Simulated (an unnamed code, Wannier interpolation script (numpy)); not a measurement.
**NaBi: Hall response under strain**

How sensitive is the Hall response of NaBi to the lattice?

Calculated with the unnamed code; PBE, plane waves, spinors with spin–orbit coupling; Wannier interpolation.

## (1) Starting point

Symmetry: P4/mmm, No. 123, tetragonal system. Conventional cell: a = 3.405 Å, b = 3.405 Å, c = 4.867 Å, α = 90.00°, β = 90.00°, γ = 90.00°. Nearest to Na lie 4 Na at 3.41 Å and 8 Bi at 3.42 Å. Nearest to Bi lie 4 Bi at 3.41 Å and 8 Na at 3.42 Å. Farther neighbours are not listed.

The cell is taken from the Materials Project. The cell comes from a database of computed structures and need not be a phase that has been made.

## (2) The state with spin–orbit coupling, the unnamed code

A spin Hall current needs spin–orbit coupling here, so the states are spinors from the start. The run fixes the density and the energy scale for the windows of the Wannier step. A path through the zone is solved too, as a test for the model.

Input file input.yaml:

```yaml
crystal:
  lattice:
    - [3.40520362, 0.0, 0.0]
    - [0.0, 3.40520362, 0.0]
    - [0.0, 0.0, 4.86713862]
  atoms:
    - { symbol: Na, position: [0.5, 0.5, 0.5] }
    - { symbol: Bi, position: [0.0, 0.0, 0.0] }
kpoints:
  mp_grid: { grid: [6, 6, 5] }
  band_path:
    path:
      - [0.0, 0.0, 0.0]
      - [0.0, 0.5, 0.0]
      - [0.5, 0.5, 0.0]
      - [0.0, 0.0, 0.0]
      - [0.0, 0.0, 0.5]
      - [0.0, 0.5, 0.5]
    npoints: 15
scf:
  occupations: { method: fermi_dirac, width: 0.05 }
  n_extra_bands: 12
  max_iter: 120
hamiltonian:
  xc: pbe
magnetization:
  noncollinear: true
  spin_orbit: true
output:
  write_bands: true
  eigenvalues: true
checkpoint:
  write: ck
```

Run with:

```sh
> dft run input.yaml --threads 2 --pin off --max-ram 5120MiB --backend cpu --events-out ev --progress --plain --runs-dir out
```

Numbers of over 12 decimals in the logs are rounded to 6 here.

The program printed:

```text
scf.n_extra_bands = 12 over 24 filled bands (N_el = 24.0): the run solves 36 bands
Engine: dft, aarch64-unknown-linux-gnu
Pseudopotentials: kind: paw_fr
Pseudopotential: Na, paw_fr, valence charge 9, recommended cutoff 420 eV (normal), Na.paw#standard-fr
Pseudopotential: Bi, paw_fr, valence charge 15, recommended cutoff 420 eV (normal), Bi.paw#standard-fr
Functional definition: PBE
[...]
k-point 0: bands = [... 20 lower, 5.5171, 5.5171, 8.1931, 8.1931, 9.8776, 9.8776, 11.5263, 11.5263, ... 8 higher]
  k-point 1: bands = [... 20 lower, 4.5289, 4.5289, 9.3157, 9.3157, 10.4418, 10.4418, 11.6001, 11.6001, ... 8 higher]
  k-point 2: bands = [... 20 lower, 3.5759, 3.5759, 9.6703, 9.6703, 11.7290, 11.7290, 13.0037, 13.0037, ... 8 higher]
  k-point 29: bands = [... 20 lower, 4.5148, 4.5148, 6.0161, 6.0161, 7.8503, 7.8503, 10.7859, 10.7859, ... 8 higher]
[key lines of the parts left out:]
SCF converged after 9 iterations
Magnetization: |M| = 0.0000 μB,  M = (+0.0000, +0.0000, +0.0000) μB
Free energy (F): -13925.480781 eV
Fermi energy:    7.803891 eV
```

Elapsed: 14 s, on 2 threads of Arm Neoverse V2, shared host; peak memory 0.45 GiB; 28 s of CPU time.

Read from the output:

- Fermi energy: 7.804 eV

The run, held to time reversal, converged; its Fermi energy lies at 7.80 eV on this program's zero.

## (3) Wannier functions

Hall sums need up to millions of k-points, far too many to solve directly. Wannier functions carry the Hamiltonian from a coarse mesh to any point. States in the frozen window are kept exactly on the mesh, and the wide outer window gives the s and p orbitals states to project on.

Trial orbitals: Na 3s, Na 3p, Bi 6s and Bi 6p (16 spinor functions). The windows are counted from the Fermi energy of the run before: outer to 26.8 eV above it, frozen to 3.0 eV.

input.yaml, the sections that differ from step 2:

```yaml
kpoints:
  mp_grid: { grid: [6, 6, 5] }
checkpoint:
  read: ck
output:
  wannier:
    kmesh: [4, 4, 3]
    projections:
      - { species: Na, l: s, shell: 3 }
      - { species: Na, l: p, shell: 3 }
      - { species: Bi, l: s, shell: 6 }
      - { species: Bi, l: p, shell: 6 }
    seedname: w
    disentanglement: { window: [-4.13, 34.65], frozen_window: [-4.13, 10.8] }
# crystal, scf, hamiltonian, magnetization: as in step 2
```

The program printed:

```text
Na: the file doesn't list 3p, so it is added from the neutral free atom; the dataset's partial waves leave at most 1.8e-2 of an orbital's norm unspanned inside its sphere
[...]
Crystal: 2 atoms, lattice volume = 56.436 Å³
Basis set: ecut = 420 eV, 1093 PW (Γ)
Bands: 36, of which v1, the nominal top of the filled ones, is band 24 counted from 1 (23 counted from 0)
[...]
k-point 0: bands = [... 20 lower, 5.5171, 5.5171, 8.1931, 8.1931, 9.8776, 9.8776, 11.5263, 11.5263, ... 8 higher]
  k-point 1: bands = [... 20 lower, 4.5289, 4.5289, 9.3157, 9.3157, 10.4418, 10.4418, 11.6001, 11.6001, ... 8 higher]
  k-point 2: bands = [... 20 lower, 3.5759, 3.5759, 9.6703, 9.6703, 11.7290, 11.7290, 13.0037, 13.0037, ... 8 higher]
  k-point 29: bands = [... 20 lower, 4.5148, 4.5148, 6.0161, 6.0161, 7.8503, 7.8503, 10.7859, 10.7859, ... 8 higher]
[key lines of the parts left out:]
SCF converged after 3 iterations
Magnetization: |M| = 0.0000 μB,  M = (+0.0000, +0.0000, +0.0000) μB
Free energy (F): -13925.480781 eV
Fermi energy:    7.803882 eV
```

Wall time 40 s (2 threads); peak memory 0.59 GiB; 78 s of CPU time.

The run warns that some states missed the solver's threshold; the test on the path below shows whether that reached the model.

The run wrote the overlaps, projections and energies for the next step.

## (4) Berry-phase sums

The spin Berry curvature peaks sharply where spin–orbit coupling splits states near the Fermi energy, so the sum is repeated on finer meshes, and a temperature smooths the occupation step.

A script picks the subspace from the projections, lowers the spread by a short descent, and takes spin and orbital operators from the orthonormalised projections. Pairs of states closer than 0.02 eV are damped in the spin and orbital sums (the key broadening serves the optics alone). Meshes are rounded to multiples of the Wannier mesh, and the results are averaged over the point group, which imposes its zeros and equalities. The tops of the windows are set anew from the energies on the Wannier mesh. The key l_leaves_out drops the listed p shells from the orbital operator. 

Input file berry.in:

```
seed = w
model = projections
fermi_energy = 7.80389
temperature = 100
threads = 2
electrons = 6
meshes = 28 28 21  60 60 45  92 92 69
reduce_mesh = true
outer_window = -4.13 34.64
frozen_window = -4.13 10.80
subspace_iterations = 15
spread_steps = 150
start = atomic
l_leaves_out = 2  # p shells of the metals
broadening = 0.05
bands_file = bands.tsv
path = 0 0 0  0 0.5 0  0.5 0.5 0  0 0 0  0 0 0.5  0 0.5 0.5
check_window = 1.5
```

Run with:

```sh
> python berry.py berry.in
```

The program printed:

```text
Wannier interpolation of Berry-phase quantities

 bands 78, functions 16, k-points 48 (4 4 3), neighbours 6
 states in the outer window: 50 to 58; frozen: 6 to 10
 subspace: Omega_I = 24.0207 A^2 after 15 iterations; least singular value of the projections 7.05e-02; spread descent 23 steps; share on the trial orbitals 0.9651
 total spread 37.7280 A^2
   n      centre (A)                     spread (A^2)
   1    1.7026    1.7026    2.4336     2.9901
   2    1.7026    1.7026    2.4336     2.9901
   3    1.7026    1.7026    2.4336     2.6763
   4    1.7026    1.7026    2.4336     2.6763
   5    1.7026    1.7026    2.4336     2.5224
   6    1.7026    1.7026    2.4336     2.5224
[...]
sums are averaged over 32 operations of the point group (16 with time reversal)
 Fermi level of the model for 6 electrons at 100 K: 7.7419 eV (-62 meV from the typed one)

 bands on the path within 1.5 eV of the Fermi level: miss against the run's own, r.m.s. 133.9 meV, largest 515 meV (282 levels)
 model ready after 4 s

 anomalous Hall conductivity at the Fermi level (S/cm)
   mesh            T = 0: yz          zx          xy    |  T: yz          zx          xy       seconds   points summed
   28   28   21          0.0         0.0         0.0  |         0.0         0.0         0.0       4.0     16464
   60   60   45          0.0         0.0         0.0  |         0.0         0.0         0.0       3.3     13824
   92   92   69          0.0         0.0         0.0  |         0.0         0.0         0.0      10.6     44928
 mesh 28 28 21: spin Hall z:xy x:yz y:zx     111.9     300.4     258.7; orbital     912.0     161.9     785.6; Nernst   0.000   0.000   0.000
 mesh 60 60 45: spin Hall z:xy x:yz y:zx     108.0     298.7     256.7; orbital     912.2     160.8     786.0; Nernst   0.000   0.000   0.000
 mesh 92 92 69: spin Hall z:xy x:yz y:zx     104.5     297.8     257.3; orbital     906.8     159.5     783.3; Nernst   0.000   0.000   0.000
 largest part removed by the averaging on the shifted mesh 28 28 21 (noise of model and mesh): ahc 0, shc 2, ohc 10

 at the Fermi level, T = 100 K: states below 6.001, density of states 0.477 /eV a cell
[...]
plasma energies xx yy zz (eV):    6.635    6.635    3.026
[...]
spin Hall conductivity ((hbar/e) S/cm); rows current, columns field
   x         0.0        0.0        0.0
             0.0        0.0      297.8
             0.0     -257.3        0.0
   y         0.0        0.0     -297.8
             0.0        0.0        0.0
           257.3        0.0        0.0
   z         0.0      104.5        0.0
          -104.5        0.0        0.0
             0.0        0.0        0.0
 orbital (atom-centred) Hall conductivity ((hbar/e) S/cm); rows current, columns field
   x         0.0        0.0        0.0
             0.0        0.0      159.5
             0.0     -783.3        0.0
   y         0.0        0.0     -159.5
             0.0        0.0        0.0
           783.3        0.0        0.0
   z         0.0      906.8        0.0
          -906.8        0.0        0.0
             0.0        0.0        0.0
[...]
done after 22 s
```

It took 22 s on 2 threads; peak memory 0.19 GiB; 43 s of CPU time.

The model misses the run's bands near the Fermi energy by more than 50 meV r.m.s. or 400 meV, so its sums are not taken as properties.

Numbers from this step:

```
least singular value of the projections            : 0.07048
miss along the path near the Fermi energy, r.m.s.  : 0.1339 eV
miss along the path near the Fermi energy, largest : 0.5152 eV
```

## (5) SCF on spinors, the unnamed code

The cell is changed (volume strain -0.060, counted from the unstrained cell), and the chain is run anew.

The cell differs from the one that the last finished run ended in (a 3.405 → 3.336 Å, b 3.405 → 3.336 Å, c 4.867 → 4.768 Å).

input.yaml, the sections that differ from step 3:

```yaml
crystal:
  lattice:
    - [3.33569016, 0.0, 0.0]
    - [0.0, 3.33569016, 0.0]
    - [0.0, 0.0, 4.76778138]
  atoms:
    - { symbol: Na, position: [0.5, 0.5, 0.5] }
    - { symbol: Bi, position: [0.0, 0.0, 0.0] }
kpoints:
  mp_grid: { grid: [6, 6, 5] }
  band_path:
    path:
      - [0.0, 0.0, 0.0]
      - [0.0, 0.5, 0.0]
      - [0.5, 0.5, 0.0]
      - [0.0, 0.0, 0.0]
      - [0.0, 0.0, 0.5]
      - [0.0, 0.5, 0.5]
    npoints: 15
output:
  write_bands: true
  eigenvalues: true
checkpoint:
  write: ck
# scf, hamiltonian, magnetization: as in step 3
```

Run with:

```sh
> dft run input.yaml --threads 2 --pin off --max-ram 5120MiB --backend cpu --events-out ev --progress --plain --runs-dir out
```

The program printed:

```text
[...]
Crystal: 2 atoms, lattice volume = 53.050 Å³
Basis set: ecut = 420 eV, 1055 PW (Γ)
Bands: 36, of which v1, the nominal top of the filled ones, is band 24 counted from 1 (23 counted from 0)
Symmetry: 16 space group operations + 16 with time reversal
[...]
k-points: 30 of 180
Projection manifold: j_resolved (fully-relativistic pseudo-atomic orbitals)
[...]
k-point 0: bands = [... 20 lower, 6.1295, 6.1295, 8.9951, 8.9951, 10.7947, 10.7947, 12.4723, 12.4723, ... 8 higher]
  k-point 1: bands = [... 20 lower, 5.0828, 5.0828, 10.2183, 10.2183, 11.3486, 11.3486, 12.5512, 12.5512, ... 8 higher]
  k-point 2: bands = [... 20 lower, 4.0651, 4.0651, 10.6065, 10.6065, 12.6892, 12.6892, 14.0603, 14.0603, ... 8 higher]
  k-point 29: bands = [... 20 lower, 5.0747, 5.0747, 6.6029, 6.6029, 8.5552, 8.5552, 11.5004, 11.5004, ... 8 higher]
[key lines of the parts left out:]
SCF converged after 9 iterations
Magnetization: |M| = 0.0000 μB,  M = (+0.0000, +0.0000, +0.0000) μB
Free energy (F): -13925.423144 eV
Fermi energy:    8.600687 eV
```

Run time: 13 s. Hardware: 2 threads; peak memory 0.44 GiB; 26 s of CPU time.

Numbers from this step:

| Property | Result |
| --- | --- |
| Fermi energy | 8.601 eV |

The run, held to time reversal, converged; its Fermi energy lies at 8.60 eV on this program's zero.

## (6) Wannier functions

The Wannier step is made anew for this run.

Trial orbitals: Na 3s, Na 3p, Bi 6s and Bi 6p (16 spinor functions). The windows are counted from the Fermi energy of the run before: outer to 28.0 eV above it, frozen to 3.0 eV.

input.yaml, the sections that differ from step 5:

```yaml
kpoints:
  mp_grid: { grid: [6, 6, 5] }
checkpoint:
  read: ck
output:
  wannier:
    kmesh: [4, 4, 3]
    projections:
      - { species: Na, l: s, shell: 3 }
      - { species: Na, l: p, shell: 3 }
      - { species: Bi, l: s, shell: 6 }
      - { species: Bi, l: p, shell: 6 }
    seedname: w
    disentanglement: { window: [-3.69, 36.57], frozen_window: [-3.69, 11.6] }
# crystal, scf, hamiltonian, magnetization: as in step 5
```

The program printed:

```text
[...]
Crystal: 2 atoms, lattice volume = 53.050 Å³
Basis set: ecut = 420 eV, 1055 PW (Γ)
Bands: 36, of which v1, the nominal top of the filled ones, is band 24 counted from 1 (23 counted from 0)
Symmetry: 16 space group operations + 16 with time reversal
[...]
k-points: 30 of 180
Projection manifold: j_resolved (fully-relativistic pseudo-atomic orbitals)
[...]
k-point 0: bands = [... 20 lower, 6.1295, 6.1295, 8.9951, 8.9951, 10.7947, 10.7947, 12.4723, 12.4723, ... 8 higher]
  k-point 1: bands = [... 20 lower, 5.0828, 5.0828, 10.2183, 10.2183, 11.3486, 11.3486, 12.5512, 12.5512, ... 8 higher]
  k-point 2: bands = [... 20 lower, 4.0651, 4.0651, 10.6065, 10.6065, 12.6891, 12.6891, 14.0603, 14.0603, ... 8 higher]
  k-point 29: bands = [... 20 lower, 5.0747, 5.0747, 6.6029, 6.6029, 8.5552, 8.5552, 11.5004, 11.5004, ... 8 higher]
[key lines of the parts left out:]
SCF converged after 3 iterations
Magnetization: |M| = 0.0000 μB,  M = (+0.0000, +0.0000, +0.0000) μB
Free energy (F): -13925.423144 eV
Fermi energy:    8.600677 eV
```

Wall time 36 s (2 threads); peak memory 0.57 GiB; 69 s of CPU time.

The run warns that some states missed the solver's threshold; the test on the path below shows whether that reached the model.

The run wrote the overlaps, projections and energies for the next step.

## (7) Berry-phase sums

The script again builds its own model from the overlaps and sums it.

Input file berry.in:

```
seed = w
model = projections
fermi_energy = 8.60069
temperature = 100
threads = 2
electrons = 6
meshes = 28 28 21  60 60 45  92 92 69
reduce_mesh = true
outer_window = -3.69 36.46
frozen_window = -3.69 11.60
subspace_iterations = 15
spread_steps = 150
start = atomic
broadening = 0.1
bands_file = bands.tsv
path = 0 0 0  0 0.5 0  0.5 0.5 0  0 0 0  0 0 0.5  0 0.5 0.5
check_window = 1.5
```

Run with:

```sh
> python berry.py berry.in
```

The program printed:

```text
Wannier interpolation of Berry-phase quantities

 bands 80, functions 16, k-points 48 (4 4 3), neighbours 6
 states in the outer window: 50 to 60; frozen: 6 to 10
 subspace: Omega_I = 23.3424 A^2 after 15 iterations; least singular value of the projections 6.36e-02; spread descent 16 steps; share on the trial orbitals 0.9636
 total spread 36.7173 A^2
   n      centre (A)                     spread (A^2)
   1    1.6678    1.6678    2.3839     2.9150
   2    1.6678    1.6678    2.3839     2.9150
   3    1.6678    1.6678    2.3839     2.5983
   4    1.6678    1.6678    2.3839     2.5983
   5    1.6678    1.6678    2.3839     2.4091
   6    1.6678    1.6678    2.3839     2.4091
[...]
sums are averaged over 32 operations of the point group (16 with time reversal)
 Fermi level of the model for 6 electrons at 100 K: 8.4938 eV (-107 meV from the typed one)

 bands on the path within 1.5 eV of the Fermi level: miss against the run's own, r.m.s. 134.5 meV, largest 561 meV (266 levels)
 model ready after 4 s

 anomalous Hall conductivity at the Fermi level (S/cm)
   mesh            T = 0: yz          zx          xy    |  T: yz          zx          xy       seconds   points summed
   28   28   21          0.0         0.0         0.0  |         0.0         0.0         0.0       3.7     16464
   60   60   45          0.0         0.0         0.0  |         0.0         0.0         0.0       3.1     13824
   92   92   69          0.0         0.0         0.0  |         0.0         0.0         0.0      10.0     44928
 mesh 28 28 21: spin Hall z:xy x:yz y:zx      71.1     271.2     237.3; orbital     650.2    -311.6     462.2; Nernst   0.000   0.000   0.000
 mesh 60 60 45: spin Hall z:xy x:yz y:zx      70.5     270.9     235.9; orbital     660.4    -311.0     464.4; Nernst   0.000   0.000   0.000
 mesh 92 92 69: spin Hall z:xy x:yz y:zx      69.8     272.0     236.6; orbital     670.5    -310.1     466.1; Nernst   0.000   0.000   0.000
 largest part removed by the averaging on the shifted mesh 28 28 21 (noise of model and mesh): ahc 0, shc 4, ohc 3

 at the Fermi level, T = 100 K: states below 6.000, density of states 0.516 /eV a cell
[...]
plasma energies xx yy zz (eV):    7.678    7.678    3.205
[...]
spin Hall conductivity ((hbar/e) S/cm); rows current, columns field
   x         0.0        0.0        0.0
             0.0        0.0      272.0
             0.0     -236.6        0.0
   y         0.0        0.0     -272.0
             0.0        0.0        0.0
           236.6        0.0        0.0
   z         0.0       69.8        0.0
           -69.8        0.0        0.0
             0.0        0.0        0.0
 orbital (atom-centred) Hall conductivity ((hbar/e) S/cm); rows current, columns field
   x         0.0        0.0        0.0
             0.0        0.0     -310.1
             0.0     -466.1        0.0
   y         0.0        0.0      310.1
             0.0        0.0        0.0
           466.1        0.0        0.0
   z         0.0      670.5        0.0
          -670.5        0.0        0.0
             0.0        0.0        0.0
[...]
done after 21 s
```

Run time: 21 s. Hardware: 2 threads; peak memory 0.19 GiB.

The model misses the run's bands near the Fermi energy by more than 50 meV r.m.s. or 400 meV, so its sums are not taken as properties.

Numbers from this step:

| Quantity | Value |
| --- | --- |
| least singular value of the projections | 0.06361 |
| miss along the path near the Fermi energy, r.m.s. | 0.1345 eV |
| miss along the path near the Fermi energy, largest | 0.5610 eV |

## (8) Self-consistent run, the unnamed code

The cell is changed (axial strain +0.040, counted from the unstrained cell), and the chain is run anew.

The cell differs from the one that the last finished run ended in (c 4.768 → 5.062 Å; other edges change by under 0.2 %).

input.yaml, the sections that differ from step 6:

```yaml
crystal:
  lattice:
    - [3.33907687, 0.0, 0.0]
    - [0.0, 3.33907687, 0.0]
    - [0.0, 0.0, 5.06182416]
  atoms:
    - { symbol: Na, position: [0.5, 0.5, 0.5] }
    - { symbol: Bi, position: [0.0, 0.0, 0.0] }
kpoints:
  mp_grid: { grid: [6, 6, 4] }
  band_path:
    path:
      - [0.0, 0.0, 0.0]
      - [0.0, 0.5, 0.0]
      - [0.5, 0.5, 0.0]
      - [0.0, 0.0, 0.0]
      - [0.0, 0.0, 0.5]
      - [0.0, 0.5, 0.5]
    npoints: 15
output:
  write_bands: true
  eigenvalues: true
checkpoint:
  write: ck
# scf, hamiltonian, magnetization: as in step 6
```

Run with:

```sh
> dft run input.yaml --threads 2 --pin off --max-ram 5120MiB --backend cpu --events-out ev --progress --plain --runs-dir out
```

The program printed:

```text
[...]
Crystal: 2 atoms, lattice volume = 56.436 Å³
Basis set: ecut = 420 eV, 1105 PW (Γ)
Bands: 36, of which v1, the nominal top of the filled ones, is band 24 counted from 1 (23 counted from 0)
Symmetry: 16 space group operations + 16 with time reversal
[...]
k-points: 30 of 144
Projection manifold: j_resolved (fully-relativistic pseudo-atomic orbitals)
[...]
k-point 0: bands = [... 20 lower, 5.2395, 5.2395, 7.8118, 7.8118, 10.1833, 10.1833, 11.9316, 11.9316, ... 8 higher]
  k-point 1: bands = [... 20 lower, 4.1001, 4.1001, 9.4780, 9.4780, 10.6744, 10.6744, 12.0125, 12.0125, ... 8 higher]
  k-point 2: bands = [... 20 lower, 3.4123, 3.4123, 9.9386, 9.9386, 12.0991, 12.0991, 13.4581, 13.4581, ... 8 higher]
  k-point 29: bands = [... 20 lower, 4.4940, 4.4940, 6.0303, 6.0303, 7.9952, 7.9952, 10.9379, 10.9379, ... 8 higher]
[key lines of the parts left out:]
SCF converged after 9 iterations
Magnetization: |M| = 0.0000 μB,  M = (+0.0000, +0.0000, +0.0000) μB
Free energy (F): -13925.441926 eV
Fermi energy:    7.939420 eV
```

It took 13 s on 2 threads; peak memory 0.45 GiB.

Numbers from this step:

| Item | Value |
| --- | --- |
| Fermi energy | 7.939 eV |

The run, held to time reversal, converged; its Fermi energy lies at 7.94 eV on this program's zero.

(Continued in part 2 of 2.)

[Logs and program files are shortened in this print: banners, set-up blocks, solver, clock and traceback lines can be left out without a mark of their own.]

[Logs are printed without paths, hosts, clocks, repeated set-up lines and the standing remarks that a program may print on its own settings, such as how far it seeks lower states.]

[Hosts, paths, dates, database ids (printed as entryN), source tags and the programs' standing remarks are cut or masked in the printed files.]

[Where a cell is said to come from a database of computed structures, the database is the Materials Project.]

[Lattice constants of own cells that a recipe calls measured were typed without a cited source.]
